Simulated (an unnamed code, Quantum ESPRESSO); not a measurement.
# SnI4 (P-43m): zone-centre phonons, part 2 of 3

Which modes does SnI4 (P-43m) have at the zone centre?

Quantum ESPRESSO 8.0 development, patched; DFT LDA, scalar-relativistic, plane waves, PseudoDojo norm-conserving pseudopotentials.

So far. Step 2 (A probe with smearing): A gap of 0.94 eV opens on this mesh, so the crystal is taken as an insulator; the start stands at -0.30 GPa. Step 4 (Ground state): The cell stands at -0.23 GPa, close enough for stiff modes, while soft ones can move. The relaxed cell has a = 5.853 Å (conventional setting).

The database entry behind the starting cell is an old determination (1926), so it need not match the best structure at ambient conditions.

### 5. Zone-centre response

At q = 0 one unit cell holds all displacements; symmetry groups them into irreducible representations that are solved one by one. With smeared occupations no response to a homogeneous field can be asked.

ph.in reads:

```
phonons
 &inputph
    prefix='x',
    outdir='./tmp',
    fildyn='g.dyn',
    tr2_ph=1.0d-18,
    alpha_mix(1)=0.4,
    nmix_ph=8,
 /
0.000000000 0.000000000 0.000000000
```

Launch:

```
OMP_NUM_THREADS=1 mpirun -n 8 ph.x -nk 8 -in ph.in > ph.out
```

The log of the run:

```text
[banners, grids, parts of the stress and lines that vanish by symmetry left out]
[banner, memory and clock lines left out]
Program PHONON v.8.0dev

     Dynamical matrices for q-points given in input
     (   1q-points):
       N         xq(1)         xq(2)         xq(3)
       1   0.000000000   0.000000000   0.000000000

     ./tmp/x.save/

     IMPORTANT: XC functional enforced from input :
     Exchange-correlation= PW
                           (   1   4   0   0   0   0   0)
     Any further DFT definition will be discarded
     Please, verify this is what you really want

     G-vector sticks info

     Reading collected, re-writing distributed wavefunctions in ./tmp/

     Number and degeneracy of irreps per q-point
       N         xq(1)         xq(2)         xq(3)   N irreps
       1   0.000000000   0.000000000   0.000000000       6
        1   2   3   3   3   3

     Calculation of q =    0.0000000   0.0000000   0.0000000

     phonons

     bravais-lattice index     =            1
     lattice parameter (alat)  =      11.0612  a.u.
     unit-cell volume          =    1353.3264 (a.u.)^3
     number of atoms/cell      =            5
     number of atomic types    =            2
     kinetic-energy cut-off    =      64.0000  Ry
     charge density cut-off    =     256.0000  Ry
     convergence threshold     =      1.0E-18
     beta                      =       0.4000
     number of iterations used =            8
     Exchange-correlation= PW
                           (   1   4   0   0   0   0   0)

     celldm(1)=   11.06116  celldm(2)=    0.00000  celldm(3)=    0.00000
     celldm(4)=    0.00000  celldm(5)=    0.00000  celldm(6)=    0.00000

     crystal axes: (cart. coord. in units of alat)
               a(1) = (  1.0000  0.0000  0.0000 )
               a(2) = (  0.0000  1.0000  0.0000 )
               a(3) = (  0.0000  0.0000  1.0000 )

     reciprocal axes: (cart. coord. in units 2 pi/alat)
               b(1) = (  1.0000  0.0000  0.0000 )
               b(2) = (  0.0000  1.0000  0.0000 )
               b(3) = (  0.0000  0.0000  1.0000 )

     Atoms inside the unit cell:

     Cartesian axes

     site n.  atom      mass           positions (alat units)
        1  Sn    118.7100   tau(    1) = (    0.00000    0.00000    0.00000  )
        2  I     126.9045   tau(    2) = (    0.26418    0.26418    0.26418  )
        3  I     126.9045   tau(    3) = (    0.73582    0.73582    0.26418  )
        4  I     126.9045   tau(    4) = (    0.26418    0.73582    0.73582  )
        5  I     126.9045   tau(    5) = (    0.73582    0.26418    0.73582  )

     Computing dynamical matrix for
                    q = (   0.0000000   0.0000000   0.0000000 )

     25 Sym.Ops. (with q -> -q+G )

     G cutoff =  793.3812  (  93381 G-vectors)     FFT grid: ( 60, 60, 60)

     number of k points=    20  Gaussian smearing, width (Ry)=  0.0030
                       cart. coord. in units 2pi/alat
        k(    1) = (   0.0000000   0.0000000   0.0000000), wk =   0.0092593
        k(    2) = (   0.0000000   0.0000000   0.1666667), wk =   0.0555556
        k(    3) = (   0.0000000   0.0000000   0.3333333), wk =   0.0555556
        [... further k-points left out ...]

     PseudoPot. # 1 for Sn read from file:
     ./pseudo/Sn.upf
     Pseudo is Norm-conserving + core correction, Zval = 14.0
     Using radial grid of 1608 points,  6 beta functions with:
                l(1) =   0
                l(2) =   0
                l(3) =   1
                l(4) =   1
                l(5) =   2
                l(6) =   2

     PseudoPot. # 2 for I  read from file:
     ./pseudo/I.upf
     Pseudo is Norm-conserving + core correction, Zval =  7.0
     Using radial grid of 1182 points,  6 beta functions with:
                l(1) =   0
                l(2) =   0
                l(3) =   1
                l(4) =   1
                l(5) =   2
                l(6) =   2

     Mode symmetry, T_d (-43m)  point group:

     Atomic displacements:
     There are    6 irreducible representations

     Representation     1      1 modes -  To be done

     Representation     2      2 modes -  To be done

     Representation     3      3 modes -  To be done

     Representation     4      3 modes -  To be done

     Representation     5      3 modes -  To be done

     Representation     6      3 modes -  To be done

     Alpha used in Ewald sum =   2.4000

     Representation #   1 mode #   1

     Self-consistent Calculation

     The passes end when |ddv_scf|^2 is under  2.3E-19 (on this mesh; tr2_ph alone asks  1.0E-18)

     Pert. #  1: Fermi energy shift (Ry) =     8.3016E-02    -2.1684E-19

      iter #   1   av.it.:   4.9
      thresh= 1.000E-02 alpha_mix =  0.400 |ddv_scf|^2 =  2.235E-06

     Pert. #  1: Fermi energy shift (Ry) =     2.9720E-02     2.5411E-21

      iter #   2   av.it.:  12.6
      thresh= 1.495E-04 alpha_mix =  0.400 |ddv_scf|^2 =  3.982E-07

     Pert. #  1: Fermi energy shift (Ry) =     4.9016E-02     9.9262E-24

      iter #   3   av.it.:  13.3
      thresh= 6.310E-05 alpha_mix =  0.400 |ddv_scf|^2 =  1.646E-09

     Pert. #  1: Fermi energy shift (Ry) =     4.9348E-02    -1.9852E-23

      iter #   4   av.it.:  13.3
      thresh= 4.057E-06 alpha_mix =  0.400 |ddv_scf|^2 =  8.771E-11

     Pert. #  1: Fermi energy shift (Ry) =     4.7922E-02    -3.3087E-24

      iter #   5   av.it.:  14.2
      thresh= 9.365E-07 alpha_mix =  0.400 |ddv_scf|^2 =  1.635E-12

     Pert. #  1: Fermi energy shift (Ry) =     4.7327E-02     5.1699E-26

      iter #   6   av.it.:  14.6
      thresh= 1.279E-07 alpha_mix =  0.400 |ddv_scf|^2 =  1.781E-13

     Pert. #  1: Fermi energy shift (Ry) =     4.7180E-02     3.1019E-25

      iter #   7   av.it.:  14.3
      thresh= 4.220E-08 alpha_mix =  0.400 |ddv_scf|^2 =  4.473E-15

     Pert. #  1: Fermi energy shift (Ry) =     4.7186E-02     3.1019E-25

      iter #   8   av.it.:  14.8
      thresh= 6.688E-09 alpha_mix =  0.400 |ddv_scf|^2 =  8.845E-17

     Pert. #  1: Fermi energy shift (Ry) =     4.7185E-02     3.1019E-25

      iter #   9   av.it.:  14.8
      thresh= 9.405E-10 alpha_mix =  0.400 |ddv_scf|^2 =  1.125E-17

     Pert. #  1: Fermi energy shift (Ry) =     4.7184E-02     3.1019E-25

      iter #  10   av.it.:  15.3
      thresh= 3.354E-10 alpha_mix =  0.400 |ddv_scf|^2 =  4.244E-19

     Pert. #  1: Fermi energy shift (Ry) =     4.7184E-02     3.1019E-25

      iter #  11   av.it.:  15.2
      thresh= 6.515E-11 alpha_mix =  0.400 |ddv_scf|^2 =  5.367E-21

     End of self-consistent calculation

     Convergence has been achieved

     Representation #   2 modes #   2   3

     Self-consistent Calculation

     The passes end when |ddv_scf|^2 is under  5.8E-20 (on this mesh; tr2_ph alone asks  1.0E-18)
      iter #   1   av.it.:   5.2
      thresh= 1.000E-02 alpha_mix =  0.400 |ddv_scf|^2 =  2.824E-07
      iter #   2   av.it.:  14.2
      thresh= 5.314E-05 alpha_mix =  0.400 |ddv_scf|^2 =  8.704E-10
      iter #   3   av.it.:  14.8
      thresh= 2.950E-06 alpha_mix =  0.400 |ddv_scf|^2 =  1.368E-10
[...]
End of self-consistent calculation

     Convergence has been achieved

     Representation #   3 modes #   4   5   6

     Self-consistent Calculation

     The passes end when |ddv_scf|^2 is under  2.6E-20 (on this mesh; tr2_ph alone asks  1.0E-18)
[...]
End of self-consistent calculation

     Convergence has been achieved

     Representation #   4 modes #   7   8   9

     Self-consistent Calculation

     The passes end when |ddv_scf|^2 is under  2.6E-20 (on this mesh; tr2_ph alone asks  1.0E-18)
[...]
End of self-consistent calculation

     Convergence has been achieved

     Representation #   5 modes #  10  11  12

     Self-consistent Calculation

     The passes end when |ddv_scf|^2 is under  2.6E-20 (on this mesh; tr2_ph alone asks  1.0E-18)
[...]
End of self-consistent calculation

     Convergence has been achieved

     Representation #   6 modes #  13  14  15

     Self-consistent Calculation

     The passes end when |ddv_scf|^2 is under  2.6E-20 (on this mesh; tr2_ph alone asks  1.0E-18)
[...]
iter #   5   av.it.:  17.1
      thresh= 1.924E-07 alpha_mix =  0.400 |ddv_scf|^2 =  4.037E-14
      iter #   6   av.it.:  16.8
      thresh= 2.009E-08 alpha_mix =  0.400 |ddv_scf|^2 =  8.187E-15
      iter #   7   av.it.:  17.6
      thresh= 9.048E-09 alpha_mix =  0.400 |ddv_scf|^2 =  2.929E-16
      iter #   8   av.it.:  17.4
      thresh= 1.711E-09 alpha_mix =  0.400 |ddv_scf|^2 =  1.244E-17
      iter #   9   av.it.:  17.0
      thresh= 3.528E-10 alpha_mix =  0.400 |ddv_scf|^2 =  1.279E-18
      iter #  10   av.it.:  17.9
      thresh= 1.131E-10 alpha_mix =  0.400 |ddv_scf|^2 =  4.242E-20
      iter #  11   av.it.:  17.7
      thresh= 2.060E-11 alpha_mix =  0.400 |ddv_scf|^2 =  1.596E-21

     End of self-consistent calculation

     Convergence has been achieved

     Number of q in the star =    1
     List of q in the star:
          1   0.000000000   0.000000000   0.000000000

     Diagonalizing the dynamical matrix

     q = (    0.000000000   0.000000000   0.000000000 )

 **************************************************************************
     freq (    1) =       0.026008 [THz] =       0.867538 [cm-1]
     freq (    2) =       0.026008 [THz] =       0.867538 [cm-1]
     freq (    3) =       0.026008 [THz] =       0.867538 [cm-1]
     freq (    4) =       1.212801 [THz] =      40.454699 [cm-1]
     freq (    5) =       1.212801 [THz] =      40.454699 [cm-1]
     freq (    6) =       1.212801 [THz] =      40.454699 [cm-1]
     freq (    7) =       1.456363 [THz] =      48.579032 [cm-1]
     freq (    8) =       1.456363 [THz] =      48.579032 [cm-1]
     freq (    9) =       1.456363 [THz] =      48.579032 [cm-1]
     freq (   10) =       2.020876 [THz] =      67.409165 [cm-1]
     freq (   11) =       2.020876 [THz] =      67.409165 [cm-1]
     freq (   12) =       3.959604 [THz] =     132.078160 [cm-1]
     freq (   13) =       5.924278 [THz] =     197.612647 [cm-1]
     freq (   14) =       5.924278 [THz] =     197.612647 [cm-1]
     freq (   15) =       5.924278 [THz] =     197.612647 [cm-1]
 **************************************************************************

     Mode symmetry, T_d (-43m)  point group:

     freq (   1-   3) =          0.9  [cm-1]   --> T_2  G_15 P_4   I+R
     freq (   4-   6) =         40.5  [cm-1]   --> T_1  G_25 P_5
     freq (   7-   9) =         48.6  [cm-1]   --> T_2  G_15 P_4   I+R
     freq (  10-  11) =         67.4  [cm-1]   --> E    G_12 P_3   R
     freq (  12-  12) =        132.1  [cm-1]   --> A_1  G_1  P_1   R
     freq (  13-  15) =        197.6  [cm-1]   --> T_2  G_15 P_4   I+R
```

This step gave:

```yaml
largest_acoustic_frequency_at_the_zone_centre_before_the_sum_rule: 0.87 cm⁻¹
highest_optical_zone_centre_mode_no_lo_to_term: 197.6 cm⁻¹
lowest_optical_zone_centre_mode: 40.45 cm⁻¹
```

The acoustic modes at Γ come out as far as 0.9 cm⁻¹ from zero, where they should vanish, a small numerical error.

### 6. Zone-centre analysis

A rigid shift of the crystal must cost nothing, but grids and finite bases break this; the acoustic sum rule is imposed before the matrix is diagonalised again.

dynmat.in reads:

```
 &input
    fildyn='g.dyn',
    asr='crystal',
    fileig='dynmat.eig',
 /
```

Launch:

```
dynmat.x -in dynmat.in > dynmat.out
```

The log of the run:

```text
[banner, memory and clock lines left out]
Program DYNMAT v.8.0dev

     Reading Dynamical Matrix from file g.dyn
     ...Force constants read
     ...epsilon and Z* not read (not found on file)
     Acoustic Sum Rule: || Z*(ASR) - Z*(orig)|| =    0.000000E+00
     Acoustic Sum Rule: ||dyn(ASR) - dyn(orig)||=    3.625664E-05
     A direction for q was not specified:TO-LO splitting will be absent

     Polarizability (A^3 units)
     multiply by 1.000000 for Clausius-Mossotti correction (not under assume_isolated = 'mt')
         0.000000    0.000000    0.000000
         0.000000    0.000000    0.000000
         0.000000    0.000000    0.000000

     IR activities are in (D/A)^2/amu units

# mode   [cm-1]    [THz]      IR
    1     -0.00   -0.0000    0.0000
    2     -0.00   -0.0000    0.0000
    3      0.00    0.0000    0.0000
    4     40.45    1.2128    0.0000
    5     40.45    1.2128    0.0000
    6     40.45    1.2128    0.0000
    7     48.58    1.4564    0.0000
    8     48.58    1.4564    0.0000
    9     48.58    1.4564    0.0000
   10     67.41    2.0209    0.0000
   11     67.41    2.0209    0.0000
   12    132.08    3.9596    0.0000
   13    197.61    5.9243    0.0000
   14    197.61    5.9243    0.0000
   15    197.61    5.9243    0.0000

[end of the log left out, with the tail of the file of modes that dynmat.x writes under the same name]
```

Unit eigenvectors of the mass-weighted matrix after the sum rule; no LO-TO term. The modes at Γ (shares of kinetic energy by element, %):

| mode | frequency (cm⁻¹) | symmetry | Sn % | I % |
| --- | --- | --- | --- | --- |
| 1 | 0.0 | acoustic | 19 | 81 |
| 2 | 0.0 | acoustic | 19 | 81 |
| 3 | 0.0 | acoustic | 19 | 81 |
| 4 | 40.4 | T1 | 0 | 100 |
| 5 | 40.4 | T1 | 0 | 100 |
| 6 | 40.4 | T1 | 0 | 100 |
| 7 | 48.6 | T2 | 19 | 81 |
| 8 | 48.6 | T2 | 19 | 81 |
| 9 | 48.6 | T2 | 19 | 81 |
| 10 | 67.4 | E | 0 | 100 |
| 11 | 67.4 | E | 0 | 100 |
| 12 | 132.1 | A1 | 0 | 100 |
| 13 | 197.6 | T2 | 63 | 37 |
| 14 | 197.6 | T2 | 63 | 37 |
| 15 | 197.6 | T2 | 63 | 37 |

Displacements in mode 5 (40.4 cm⁻¹), the largest set to 1:
```
Sn1  0.00  0.00  0.00
I2   0.98 -0.03 -0.94
I3  -0.06  1.00  0.94
I4  -0.98 -1.00  0.02
I5   0.06  0.03 -0.02
```

Displacements in mode 8 (48.6 cm⁻¹), the largest set to 1:
```
Sn1  0.59  0.73 -0.33
I2   0.14  0.01  1.00
I3   0.60  0.47 -0.85
I4  -0.42 -0.81  0.17
I5  -0.88 -0.36 -0.02
```

The rule moves no optical mode by more than 0.1 cm⁻¹.

### 7. Sum rules set otherwise (asr simple)

The rule can be imposed in more than one way; the choices should agree where the raw error is small.

dynmat.in reads:

```
 &input
    fildyn='g.dyn',
    asr='simple',
    fileig='dynmat.eig',
 /
```

Launch:

```
dynmat.x -in dynmat.in > dynmat.out
```

The log of the run:

```text
[banner, memory and clock lines left out]
Program DYNMAT v.8.0dev

     Reading Dynamical Matrix from file g.dyn
     ...Force constants read
     ...epsilon and Z* not read (not found on file)
     A direction for q was not specified:TO-LO splitting will be absent

     Polarizability (A^3 units)
     multiply by 1.000000 for Clausius-Mossotti correction (not under assume_isolated = 'mt')
         0.000000    0.000000    0.000000
         0.000000    0.000000    0.000000
         0.000000    0.000000    0.000000

     IR activities are in (D/A)^2/amu units

# mode   [cm-1]    [THz]      IR
    1     -0.00   -0.0000    0.0000
    2     -0.00   -0.0000    0.0000
    3      0.00    0.0000    0.0000
    4     40.45    1.2128    0.0000
    5     40.45    1.2128    0.0000
    6     40.45    1.2128    0.0000
    7     48.57    1.4561    0.0000
    8     48.57    1.4561    0.0000
    9     48.57    1.4561    0.0000
   10     67.41    2.0209    0.0000
   11     67.41    2.0209    0.0000
   12    132.08    3.9596    0.0000
   13    197.61    5.9241    0.0000
   14    197.61    5.9241    0.0000
   15    197.61    5.9241    0.0000

[end of the log left out, with the tail of the file of modes that dynmat.x writes under the same name]
```

Zone-centre frequencies as printed; negative means imaginary. Modes:

| mode | frequency (cm⁻¹) |
| --- | --- |
| 1 | 0 |
| 2 | 0 |
| 3 | 0 |
| 4 | 40.45 |
| 5 | 40.45 |
| 6 | 40.45 |
| 7 | 48.57 |
| 8 | 48.57 |
| 9 | 48.57 |
| 10 | 67.41 |
| 11 | 67.41 |
| 12 | 132.1 |
| 13 | 197.6 |
| 14 | 197.6 |
| 15 | 197.6 |

Against the first rule no mode moves by more than 0.1 cm⁻¹.

### 8. Sum rules set otherwise: a sum rule for molecules or wires on a crystal

This rule also removes rotations, which suits wires and not a crystal; it is tried to see the harm.

dynmat.in reads:

```
 &input
    fildyn='g.dyn',
    asr='one-dim',
    fileig='dynmat.eig',
 /
```

Launch:

```
dynmat.x -in dynmat.in > dynmat.out
```

The log of the run:

```text
[banner, memory and clock lines left out]
Program DYNMAT v.8.0dev

     Reading Dynamical Matrix from file g.dyn
     ...Force constants read
     ...epsilon and Z* not read (not found on file)
asr rotation axis in 1D system=    3
     For the rotational sum rules    3 atoms are taken in another cell, next to their neighbours
     Acoustic Sum Rule: || Z*(ASR) - Z*(orig)|| =    0.000000E+00
     Acoustic Sum Rule: ||dyn(ASR) - dyn(orig)||=    1.571945E-02
     A direction for q was not specified:TO-LO splitting will be absent

     Polarizability (A^3 units)
     multiply by 1.000000 for Clausius-Mossotti correction (not under assume_isolated = 'mt')
         0.000000    0.000000    0.000000
         0.000000    0.000000    0.000000
         0.000000    0.000000    0.000000

     IR activities are in (D/A)^2/amu units

# mode   [cm-1]    [THz]      IR
    1     -0.00   -0.0000    0.0000
    2     -0.00   -0.0000    0.0000
    3     -0.00   -0.0000    0.0000
    4      0.00    0.0000    0.0000
    5     40.45    1.2128    0.0000
    6     40.45    1.2128    0.0000
    7     48.58    1.4564    0.0000
    8     48.58    1.4564    0.0000
    9     48.58    1.4564    0.0000
   10     67.41    2.0209    0.0000
   11     67.41    2.0209    0.0000
   12    132.08    3.9596    0.0000
   13    197.61    5.9243    0.0000
   14    197.61    5.9243    0.0000
   15    197.61    5.9243    0.0000

[end of the log left out, with the tail of the file of modes that dynmat.x writes under the same name]
```

The program raised no error, yet the settings are not those of a careful run.

The fault: a sum rule for molecules or wires on a crystal; 1 optical mode is projected out to zero frequency, as if it were a rotation.

For a crystal the rule has to be 'simple' or 'crystal'.

Zone-centre frequencies as printed; negative means imaginary. Modes:

| mode | frequency (cm⁻¹) |
| --- | --- |
| 1 | 0 |
| 2 | 0 |
| 3 | 0 |
| 4 | 0 |
| 5 | 40.45 |
| 6 | 40.45 |
| 7 | 48.58 |
| 8 | 48.58 |
| 9 | 48.58 |
| 10 | 67.41 |
| 11 | 67.41 |
| 12 | 132.1 |
| 13 | 197.6 |
| 14 | 197.6 |
| 15 | 197.6 |

(Continued in part 3 of 3.)

[Host names and launcher messages were left out of these logs when they were recorded.]

[Logs are printed without paths, hosts, clocks, repeated set-up lines and the standing remarks that a program may print on its own settings, such as how far it seeks lower states.]

[Hosts, paths, dates, database ids (printed as entryN), source tags and the programs' standing remarks are cut or masked in the printed files.]
